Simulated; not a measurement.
**ZnO (P6_3mc): the host for defect calculations**

Aim: the runs on the perfect crystal ZnO (P6_3mc) that a defect calculation needs first.

Main program and level: unnamed code; plane-wave PAW DFT, PBE; relaxation of the host's cell and atoms; PAW set soft_1, in the first sound run; inputs show where later runs differ.

## Step 1: The structure

The structure is hexagonal, space group P6_3mc (No. 186). The conventional cell has a = 3.250 Å, b = 3.250 Å, c = 5.207 Å, α = 90.00°, β = 90.00°, γ = 120.00°. Nearest to Zn lie 4 O at 1.97 to 1.99 Å. Nearest to O lie 4 Zn at 1.97 to 1.99 Å. Farther neighbours and most contacts between anions are not listed.

## Step 2: Host cell relaxation

Lattice and positions are set free, within the symmetry that the program keeps.

File cell/input.yaml:

```yaml
crystal:
  lattice:
    - [3.25, 0.0, 0.0]
    - [-1.625, 2.814583, 0.0]
    - [0.0, 0.0, 5.207]
  atoms:
    - { symbol: Zn, position: [0.66666667, 0.33333333, 0.5] }
    - { symbol: Zn, position: [0.33333333, 0.66666667, 1.0] }
    - { symbol: O, position: [0.33333333, 0.66666667, 0.382] }
    - { symbol: O, position: [0.66666667, 0.33333333, 0.882] }
basis:
  ecutwfc: 420
  xc_grid: 2
hamiltonian:
  xc: pbe
  pseudopotentials: { kind: paw, paw: { folder: soft_1 } }
kpoints:
  mp_grid: { grid: [10, 10, 6] }
scf:
  occupations: { method: fixed }
  max_iter: 100
relax:
  f_tol: 0.005
  max_steps: 60
  cell: {}
output:
  forces: true
  stress: true
checkpoint:
  write: "../cell.run"
  compress: false
  write_wavefunctions: false
  write_every: 100000
```

Launch:

```bash
$ dft run input.yaml --threads 4 --pin off --max-ram 7536MiB --backend cpu --events-out ev --progress --plain --runs-dir out
```

Numbers of over 12 decimals in the logs are rounded to 6 here.

Log:

```text
[... repeated set-up lines and file paths are left out, and long positions are rounded to six places ...]
Engine: dft, aarch64-unknown-linux-gnu
Pseudopotentials: kind: paw
Pseudopotential: Zn, paw, valence charge 12, recommended cutoff 420 eV (normal), soft_1/Zn.paw
Pseudopotential: O, paw, valence charge 6, recommended cutoff 420 eV (normal), soft_1/O.paw
Functional definition: PBE
  parameter kappa = 0.804
  parameter beta = 0.066725
  exchange = pbe_x(kappa = kappa, mu = beta*pi^2/3)
  correlation = pbe_c(beta = beta)
Crystal: 4 atoms, lattice volume = 47.630 Å³
Basis set: ecut = 420 eV, 941 PW (Γ), exchange–correlation on 48×48×72 points (8 copies of the dense FFT grid, shifted against one another)
Bands: 22, of which v1, the nominal top of the filled ones, is band 18 counted from 1 (17 counted from 0)
Symmetry: 12 space group operations
Space group: P63mc (ITA 186), of the structure as read, at distance tolerance 3.6e-5 Å
k-points: 56 of 600 (time reversal used)
Non-local potential: Zn, projectors of the file, l = 0: 2, l = 1: 2, l = 2: 3, l = 3: 1
Non-local potential: O, projectors of the file, l = 0: 2, l = 1: 2, l = 2: 1
PAW form: soft (Blöchl's): semilocal exchange-correlation on the pseudo side does not see the compensation charge
PAW one-centre angular grid: Zn, 590 points (default); XC on 64 Gauss nodes
PAW one-centre angular grid: O, 110 points (default); XC on 64 Gauss nodes
Initial density: superposition of atomic densities (chi_scale 0.1, normalization cell, long waves kept (reshape's long-wave potential 0.00 eV rms))
Initial wavefunctions: pseudopotential atomic-orbital guess
Functional: x = pbe(κ = 0.804, μ = 0.219515), c = pbe(β = 0.066725)
SCF iter   1: F=—  HF=-7774.612519 eV  |F-HF|=—  |Δ(HF+E_count)|=         —  Δρ=1.10e-1  dr2=3.05e0  ethr=3.10e-3  ⟨swp⟩=4.4  Hψ=5612  notcnv=0  defer=103
preconditioner: auto → Resta (q_TF=auto, 2.604 Å⁻¹)  ε∞=6.4  [insulator: Δε(μ)=1.255 eV  Ē_g=13.885 eV  n_scr=22 (ndim 8)  ℏωp=32.3 eV  f_vac=0.000  ε∞_Penn≈6.4]
SCF iter   2: F=—  HF=-7773.780647 eV  |F-HF|=—  |Δ(HF+E_count)|=   8.32e-1  Δρ=2.33e-2  dr2=2.35e-1  ethr=3.10e-3  ⟨swp⟩=2.2  Hψ=2770  notcnv=0  defer=53
SCF iter   3: F=—  HF=-7773.675818 eV  |F-HF|=—  |Δ(HF+E_count)|=   1.05e-1  Δρ=1.89e-2  dr2=1.37e-1  ethr=6.54e-4  ⟨swp⟩=2.0  Hψ=2691  notcnv=0  defer=109
SCF iter   4: F=—  HF=-7773.667701 eV  |F-HF|=—  |Δ(HF+E_count)|=   8.12e-3  Δρ=7.37e-3  dr2=1.39e-2  ethr=3.80e-4  ⟨swp⟩=2.0  Hψ=2239  notcnv=0  defer=112
SCF iter   5: F=—  HF=-7773.678029 eV  |F-HF|=—  |Δ(HF+E_count)|=   1.03e-2  Δρ=2.51e-3  dr2=1.81e-3  ethr=3.87e-5  ⟨swp⟩=2.9  Hψ=2779  notcnv=0  defer=112
SCF iter   6: F=—  HF=-7773.678159 eV  |F-HF|=—  |Δ(HF+E_count)|=   1.30e-4  Δρ=1.11e-3  dr2=3.92e-4  ethr=5.04e-6  ⟨swp⟩=2.3  Hψ=1842  notcnv=0  defer=112
SCF iter   7: F=—  HF=-7773.678352 eV  |F-HF|=—  |Δ(HF+E_count)|=   1.93e-4  Δρ=3.22e-4  dr2=2.86e-5  ethr=1.09e-6  ⟨swp⟩=2.0  Hψ=2240  notcnv=0  defer=112
SCF iter   8: F=—  HF=-7773.678387 eV  |F-HF|=—  |Δ(HF+E_count)|=   3.45e-5  Δρ=4.20e-5  dr2=1.02e-6  ethr=7.94e-8  ⟨swp⟩=2.0  Hψ=2167  notcnv=0  defer=19
SCF iter   9: F=-7773.678389 eV  HF=-7773.678389 eV  |F-HF|=3.58e-8  |Δ(HF+E_count)|=   2.32e-6  Δρ=9.47e-6  dr2=3.77e-8  ethr=2.78e-10  ⟨swp⟩=3.1  Hψ=5625  notcnv=0
SCF 1 converged in 9 iterations: F = -7773.678389 eV  dr2 = 3.77e-8
  greatest PAW one-centre occupation: 0.987 electrons in one spin orbital (limit 2), on the Zn atom at site 1 (counted from 0), in its partial waves of l = 2
relax step   1: F+E_penalty+E_count = -7773.67838925 eV  Δ(F+E_penalty+E_count) = +0.000e0 eV  max|allowed force component| = 3.237e-2 eV/Å  Δτ_max = 0.0000 Å  P = +4.866 GPa  Ω = 47.630 Å³  (9 SCF iters, dr2 threshold 1.00e-7 eV, accepted)
[... the SCF cycles and remarks between the steps are left out from here to the last step ...]
relax step   2: F+E_penalty+E_count = -7773.69496760 eV  Δ(F+E_penalty+E_count) = -1.658e-2 eV  max|allowed force component| = 3.340e-2 eV/Å  Δτ_max = 0.0025 Å  P = +2.252 GPa  Ω = 48.476 Å³  energy of the carried Pulay correction = -2.503e-3 eV  (6 SCF iters, dr2 threshold 4.00e-7 eV, accepted)
relax step   3: F+E_penalty+E_count = -7773.69848271 eV  Δ(F+E_penalty+E_count) = -3.515e-3 eV  max|allowed force component| = 1.959e-2 eV/Å  Δτ_max = 0.0028 Å  P = +0.096 GPa  Ω = 49.234 Å³  energy of the carried Pulay correction = -4.707e-3 eV  (6 SCF iters, dr2 threshold 4.00e-7 eV, accepted)
relax step   4: F+E_penalty+E_count = -7773.69846671 eV  Δ(F+E_penalty+E_count) = +1.600e-5 eV  max|allowed force component| = 1.891e-3 eV/Å  Δτ_max = 0.0020 Å  P = +0.001 GPa  Ω = 49.269 Å³  energy of the carried Pulay correction = -4.806e-3 eV  (5 SCF iters, dr2 threshold 6.04e-8 eV, accepted)
relax step   5: F+E_penalty+E_count = -7773.70392527 eV  Δ(F+E_penalty+E_count) = -5.459e-3 eV  max|allowed force component| = 1.623e-3 eV/Å  Δτ_max = 0.0000 Å  P = +0.149 GPa  Ω = 49.269 Å³  stress off target by 1.57e-1 GPa  SCF on the basis re-selected at this cell (its energy is not comparable with the rows above)  (8 SCF iters)
relax step   6: F+E_penalty+E_count = -7773.70379208 eV  Δ(F+E_penalty+E_count) = +1.332e-4 eV  max|allowed force component| = 1.465e-4 eV/Å  Δτ_max = 0.0003 Å  P = +0.004 GPa  Ω = 49.323 Å³  energy of the carried Pulay correction = -1.607e-4 eV  (5 SCF iters, dr2 threshold 6.19e-8 eV, accepted)
iter 1 solved again at ethr=1.83e-7 eV; its pass at ethr=3.10e-3 eV (dr2=6.59e-5 eV) is discarded
SCF iter   1: F=—  HF=-7773.703826 eV  |F-HF|=—  |Δ(HF+E_count)|=         —  Δρ=1.67e-4  dr2=3.33e-7  ethr=1.83e-7  ⟨swp⟩=3.0  Hψ=8981  notcnv=0  defer=112
SCF iter   2: F=—  HF=-7773.704008 eV  |F-HF|=—  |Δ(HF+E_count)|=   1.82e-4  Δρ=8.61e-5  dr2=1.47e-7  ethr=9.24e-10  ⟨swp⟩=2.0  Hψ=2240  notcnv=0  defer=103
SCF iter   3: F=—  HF=-7773.704057 eV  |F-HF|=—  |Δ(HF+E_count)|=   4.93e-5  Δρ=2.08e-5  dr2=1.82e-8  ethr=4.09e-10  ⟨swp⟩=2.0  Hψ=2116  notcnv=0  defer=103
SCF iter   4: F=—  HF=-7773.704060 eV  |F-HF|=—  |Δ(HF+E_count)|=   2.76e-6  Δρ=2.58e-6  dr2=1.33e-9  ethr=5.05e-11  ⟨swp⟩=2.0  Hψ=2128  notcnv=0  defer=103
SCF iter   5: F=—  HF=-7773.704060 eV  |F-HF|=—  |Δ(HF+E_count)|=   1.65e-8  Δρ=1.04e-6  dr2=4.70e-10  ethr=3.68e-12  ⟨swp⟩=2.0  Hψ=2161  notcnv=0  defer=103
SCF iter   6: F=—  HF=-7773.704060 eV  |F-HF|=—  |Δ(HF+E_count)|=  1.13e-10  Δρ=5.25e-7  dr2=1.16e-10  ethr=1.31e-12  ⟨swp⟩=2.0  Hψ=2028  notcnv=0  defer=103
SCF iter   7: F=-7773.704060 eV  HF=-7773.704060 eV  |F-HF|=1.73e-11  |Δ(HF+E_count)|=   1.10e-9  Δρ=1.63e-7  dr2=6.77e-12  ethr=1.00e-12  ⟨swp⟩=4.0  Hψ=4470  notcnv=0
SCF 7 converged in 7 iterations: F = -7773.704060 eV  dr2 = 6.77e-12
relax step   7: F+E_penalty+E_count = -7773.70405973 eV  Δ(F+E_penalty+E_count) = -2.676e-4 eV  max|allowed force component| = 1.371e-4 eV/Å  Δτ_max = 0.0000 Å  P = +0.005 GPa  Ω = 49.323 Å³  stress off target by 9.53e-3 GPa  SCF on the basis re-selected at this cell (its energy is not comparable with the rows above)  (7 SCF iters)
basis re-selected at this cell: Δ(F+E_penalty+E_count) = -2.676e-4 eV, ΔP = +0.001 GPa vs the last step (what re-selecting the basis moved, of the pressure what is left beyond the Pulay correction that the steps carried, after the strain that the cell walked [...]
SCF converged after 7 iterations
Free energy (F): -7773.704060 eV
Harris-Foulkes:  -7773.704060 eV  (|F-HF|=1.73e-11)
Internal energy: -7773.704060 eV  (E = F + TS)
E sigma→0 (E₀):  -7773.704060 eV
Fermi energy:    6.662017 eV
--- Per-component energies (eV) ---
  E_band       = 49.212488
  E_kinetic    = 628.076748
  E_local      = -4493.581066  (includes V_loc(G=0)·N_el)
  E_nonlocal   = 1755.650394
  E_hartree    = 1687.861016
  E_xc         = -297.803080
  E_vxc        = -281.844576  (∫ρ·V_xc dr)
  E_paw        = -4126.060588  (= ΣΔE_a)
  E_vpaw       = -934.812033  (= ΣTr[D̂ρ^β])
  E_aug_tail   = 0.000970  (compensation charges beyond the density's cutoff)
  E_ewald      = -2927.848453
  E_smearing   = -0.000000  (= −TS)
  E_closure    = -0.000000  (closes the sum)
  Σ components = -7773.704060   (vs F -7773.704060, Δ=0.00e0)
--- Forces (eV/Å), atoms counted from 1 ---
  atom   1  Zn    -0.00000000     0.00000000    -0.00013829
  atom   2  Zn     0.00000000    -0.00000000    -0.00013829
  atom   3  O     -0.00000000     0.00000000     0.00013591
  atom   4  O     -0.00000000    -0.00000000     0.00013591
  max |Σ_I F_I| component: 4.76e-6 eV/Å
--- Stress (GPa, compression-positive) ---
        0.002658       0.000000      -0.000000
       -0.000000       0.002658       0.000000
       -0.000000       0.000000       0.009530
  P = ⅓ Tr σ = 0.0049 GPa (0.049 kbar)
--- Relaxed structure (5 steps of the walk, 5 accepted, 2 SCFs on fresh bases) ---
  F+E_penalty+E_count = -7773.70405973 eV   max|allowed force component| = 1.371e-4 eV/Å   (the final SCF, on the basis selected at the relaxed cell)
  cell:  # Å, volume = 49.3230 Å³
    - [3.279963, 0, 4.676528219629844e-18]
    - [-1.639981, 2.840531, -2.338264109814923e-18]
    - [7.49251709113982e-18, 0, 5.293968]
  atoms:
    - { symbol: Zn, position: [0.666667, 0.333333, 0.501459] }
    - { symbol: Zn, position: [0.333333, 0.666667, 1.001459] }
    - { symbol: O, position: [0.333333, 0.666667, 0.380541] }
    - { symbol: O, position: [0.666667, 0.333333, 0.880541] }
```

Run time: 7.9 s. Hardware: 4 threads of Arm Neoverse V2, shared host; peak memory 0.39 GiB; 28 s of CPU time.

Relaxation path:

```csv
step,energy less that of the first step (eV),largest force component (eV/Å),pressure (GPa),volume (Å³)
1,0.0000,0.0324,4.87,47.63
2,-0.0166,0.0334,2.25,48.48
3,-0.0201,0.0196,0.10,49.23
4,-0.0201,0.0019,0.00,49.27
5,-0.0255,0.0016,0.15,49.27
6,-0.0254,0.0001,0.00,49.32
7*,-0.0257,0.0001,0.00,49.32
```

Relaxation steps marked * repeat the geometry before them on a plane-wave basis chosen anew for their cell, so energy and pressure can jump there. The log counts 2 steps on a newly chosen plane-wave basis, not all of them marked here; energy and pressure can jump at such steps.

Forces are held to the 12 operations that the run works with; a distortion that breaks them can't arise in this run.

```csv
"conventional cell, symmetrised",before,after,change
a (Å),3.250,3.280,+0.9 %
b (Å),3.250,3.280,+0.9 %
c (Å),5.207,5.294,+1.7 %
volume (Å³/atom),11.91,12.33,+3.6 %
```

Numbers from this step:

* pressure: 0.004949 GPa

The relaxation ends with a largest force component of 1.4e-4 eV/Å and a pressure of 0.00 GPa.

## Step 3: Dielectric tensors of the host

The response to a uniform electric field gives the electronic dielectric tensor.

This step: plane-wave PAW DFPT, PBE; dielectric tensors, Born charges and zone-centre modes of the host; PAW set soft_1.

File eps/input.yaml:

```yaml
crystal:
  lattice:
    - [3.2799629188, 0.0, 0.0]
    - [-1.6399814594, 2.8405312112, 0.0]
    - [0.0, 0.0, 5.2939683917]
  atoms:
    - { symbol: Zn, position: [0.6666666667, 0.3333333333, 0.5014586245] }
    - { symbol: Zn, position: [0.3333333333, 0.6666666667, 1.0014586245] }
    - { symbol: O, position: [0.3333333333, 0.6666666667, 0.3805413755] }
    - { symbol: O, position: [0.6666666667, 0.3333333333, 0.8805413755] }
basis:
  ecutwfc: 420
hamiltonian:
  xc: pbe
  pseudopotentials: { kind: paw, paw: { folder: soft_1 } }
kpoints:
  mp_grid: { grid: [8, 8, 5] }
scf:
  occupations: { method: fixed }
  max_iter: 100
phonons:
  method: dfpt
  dielectric: true
  rigid_motions: translations
```

Log:

```text
[...]
Crystal: 4 atoms, lattice volume = 49.323 Å³
Basis set: ecut = 420 eV, 989 PW (Γ), exchange–correlation on 48×48×72 points (8 copies of the dense FFT grid, shifted against one another)
Bands: 22, of which v1, the nominal top of the filled ones, is band 18 counted from 1 (17 counted from 0)
Symmetry: 12 space group operations
k-points: 93 of 320 (irreducible under 2 space group operations, time reversal used)
[...]
SCF iter   1: F=—  HF=-7774.647060 eV  |F-HF|=—  |Δ(HF+E_count)|=         —  Δρ=1.08e-1  dr2=3.08e0  ethr=3.10e-3  ⟨swp⟩=4.3  Hψ=9272  notcnv=0  defer=173
[...]
SCF iter  11: F=-7773.703628 eV  HF=-7773.703628 eV  |F-HF|=2.73e-11  |Δ(HF+E_count)|=   1.07e-9  Δρ=2.67e-7  dr2=3.08e-11  ethr=1.00e-12  ⟨swp⟩=6.8  Hψ=13169  notcnv=0
SCF 1 converged in 11 iterations: F = -7773.703628 eV  dr2 = 3.08e-11
[...]
NSCF: frozen V_eff on 5 k-points
DFPT response loops at Γ: preconditioner auto → Resta (q_TF=auto, 2.589 Å⁻¹)  ε∞=9.0 (no band partly filled); β = 1.00, the filter's whole step (`scf.mixing.beta` (0.50) is not read by the response loops at its default; [...]
── the response to a field inside a basis, on 14×14×8 k-points: an SCF that follows is theirs, and a resumed run solves both again ──
Bands: 19, of which v1, the nominal top of the filled ones, is band 18 counted from 1 (17 counted from 0)
k-points: 224
[...]
Eigensolver: Dense (224 Hₖ)
SCF iter   1: F=—  HF=-7773.703007 eV  |F-HF|=—  |Δ(HF+E_count)|=         —  Δρ=3.73e-4  dr2=1.53e-5  ethr=1.00e-1
[...]
SCF iter   5: F=-7773.703008 eV  HF=-7773.703008 eV  |F-HF|=3.75e-8  |Δ(HF+E_count)|=   1.47e-7  Δρ=1.38e-5  dr2=5.30e-8  ethr=1.67e-10
SCF 1 converged in 5 iterations: F = -7773.703008 eV  dr2 = 5.30e-8
[...]
WARN: field response: ε∞ stands inside a basis, on 14×14×8 points; [...]
SCF converged after 11 iterations
Free energy (F): -7773.703628 eV
[...]
Internal energy: -7773.703628 eV  (E = F + TS)
E sigma→0 (E₀):  -7773.703628 eV
Fermi energy:    6.662503 eV
[...]
--- Band table (eV; the first three rows and the last of 93) ---
[...]
[... further k-points left out ...]
--- Phonons (Γ-DFPT): 4 representative perturbations + reference, on 93 of 320 k-points (Σ response iterations 16) ---
  k mesh reduced under 2 symmetry operations, with k and −k counted as one. Each operation leaves every solved perturbation unchanged. A smaller set is not considered because the run solves the response to a homogeneous field
  ASR residual: 2.066e-4 → 0.000e0 eV/Å²; symmetrization residual: 1.070e-6 eV/Å²
  ASR residual per site (eV/Å²): 1.37e-5 1.37e-5 2.07e-4 2.07e-4
  Γ frequencies (cm⁻¹): 0.00 0.00 0.00 90.75 90.75 244.83 345.11 365.40 365.40 395.50 395.50 509.01
  ε∞ (high-frequency dielectric tensor):
        5.206543     0.000000     0.000000
       -0.000000     5.206543     0.000000
        0.000000     0.000000     5.266389
  ε⁰ (static dielectric tensor: ions relaxed, cell fixed):
       10.464281    -0.000000    -0.000000
       -0.000000    10.464281    -0.000000
       -0.000000    -0.000000    11.473403
  ε⁰ − ε∞ (ionic part):
        5.257738    -0.000000    -0.000000
       -0.000000     5.257738    -0.000000
       -0.000000    -0.000000     6.207015
  softest optical mode at Γ: 90.75 cm⁻¹; the repairs (sum rule, projections) moved no ω² at Γ by more than (1.93 cm⁻¹)²
  Born effective charges Z* (e; rows j = field, columns β = displacement):
    site 0:
         2.12657    0.00000    0.00000
        -0.00000    2.12657    0.00000
         0.00000    0.00000    2.18231
    site 1:
         2.12657    0.00000    0.00000
        -0.00000    2.12657    0.00000
         0.00000    0.00000    2.18231
    site 2:
        -2.12657   -0.00000   -0.00000
         0.00000   -2.12657   -0.00000
        -0.00000   -0.00000   -2.18231
    site 3:
        -2.12657   -0.00000   -0.00000
         0.00000   -2.12657   -0.00000
        -0.00000   -0.00000   -2.18231
  Z* charge neutrality: 1.155e-3 e pre-enforcement
  solved inside a basis spanned on kpoints, on 14×14×8 k-points transformed towards the longest dipole: ε∞ is read to err by 1.7e-2, Z* by 1.3e-2 e (field_mesh: kpoints solves on kpoints); Z* is corrected for what the basis lacks
  optical modes at Γ without the LO–TO term, one row a degenerate level:
      ω (cm⁻¹)  modes    IR ((D/Å)²/amu)
         90.75      2             0.0000
        244.83      1             0.0000
        345.11      1            17.0962
        365.40      2            32.4681
        395.50      2             0.0000
        509.01      1             0.0000
  optical modes at Γ + LO–TO along q̂ = [1.0000, 0.0000, 0.0000]:
      ω (cm⁻¹)  modes    IR ((D/Å)²/amu)
         90.75      2             0.0000
        244.83      1             0.0000
        345.11      1            17.0962
        365.40      1            16.2340
        395.50      2             0.0000
        509.01      1             0.0000
        518.02      1            16.2340
  optical modes at Γ + LO–TO along q̂ = [0.0000, 1.0000, 0.0000]:
      ω (cm⁻¹)  modes    IR ((D/Å)²/amu)
         90.75      2             0.0000
        244.83      1             0.0000
        345.11      1            17.0962
        365.40      1            16.2340
        395.50      2             0.0000
        509.01      1             0.0000
        518.02      1            16.2340
  optical modes at Γ + LO–TO along q̂ = [0.0000, 0.0000, 1.0000]:
      ω (cm⁻¹)  modes    IR ((D/Å)²/amu)
         90.75      2             0.0000
        244.83      1             0.0000
        365.40      2            32.4681
        395.50      2             0.0000
        509.01      1             0.0000
        509.39      1            17.0962
```

The job ended after 42 s (4 threads; peak memory 1.2 GiB).

Electronic dielectric tensor:

```
5.21 0.00 0.00
0.00 5.21 0.00
0.00 0.00 5.27
```

Static dielectric tensor:

```
10.46  0.00  0.00
 0.00 10.46  0.00
 0.00  0.00 11.47
```

The principal values of the electronic dielectric tensor are 5.21, 5.21 and 5.27. The principal values of the static dielectric tensor are 10.46, 10.46 and 11.47.

## Step 4: Primitive cell on a dense mesh

A dense mesh gives the host's converged energy, against which the supercell's sampling is tested.

This step: plane-wave PAW DFT, PBE; single point of the host's primitive cell on a dense mesh; PAW set soft_1.

dense/input.yaml, as its differences from eps/input.yaml of step 3:

```diff
@@ -12,2 +12,3 @@
   ecutwfc: 420
+  xc_grid: 2
 hamiltonian:
@@ -16,9 +17,5 @@
 kpoints:
-  mp_grid: { grid: [8, 8, 5] }
+  mp_grid: { grid: [10, 10, 6] }
 scf:
-  occupations: { method: fixed }
-  max_iter: 100
-phonons:
-  method: dfpt
-  dielectric: true
-  rigid_motions: translations
+  occupations: { method: fermi_dirac, width: 0.01 }
+  max_iter: 80
```

Log:

```text
[...]
Crystal: 4 atoms, lattice volume = 49.323 Å³
Basis set: ecut = 420 eV, 989 PW (Γ), exchange–correlation on 48×48×72 points (8 copies of the dense FFT grid, shifted against one another)
Bands: 22, of which v1, the nominal top of the filled ones, is band 18 counted from 1 (17 counted from 0)
Symmetry: 12 space group operations
[...]
k-points: 56 of 600 (time reversal used)
[...]
SCF iter   1: F=—  HF=-7774.647904 eV  |F-HF|=—  |Δ(HF+E_count)|=         —  Δρ=1.08e-1  dr2=3.08e0  ethr=3.10e-3  ⟨swp⟩=6.1  Hψ=6207  notcnv=0
[...]
SCF iter   9: F=-7773.704060 eV  HF=-7773.704060 eV  |F-HF|=1.62e-8  |Δ(HF+E_count)|=   8.43e-7  Δρ=4.81e-6  dr2=1.36e-8  ethr=2.78e-10  ⟨swp⟩=3.0  Hψ=3280  notcnv=0
SCF 1 converged in 9 iterations: F = -7773.704060 eV  dr2 = 1.36e-8
[...]
SCF converged after 9 iterations
Free energy (F): -7773.704060 eV
[...]
Internal energy: -7773.704060 eV  (E = F + TS)
E sigma→0 (E₀):  -7773.704060 eV
Fermi energy:    7.035902 eV
[...]
```

It took 1.8 s on 4 threads; peak memory 0.36 GiB; 5.3 s of CPU time.

(Part 1 of 3 ends here.)

[Logs are printed without paths, hosts, clocks, repeated set-up lines and the standing remarks that a program may print on its own settings, such as how far it seeks lower states.]

[Hosts, paths, dates, database ids (printed as entryN), source tags and the programs' standing remarks are cut or masked in the printed files.]

[Runs of the host that timed out are not shown.]

[For some hosts the program warned that the k-mesh of the response run may be too coarse for force constants and the static dielectric constant; such warnings are not always shown.]
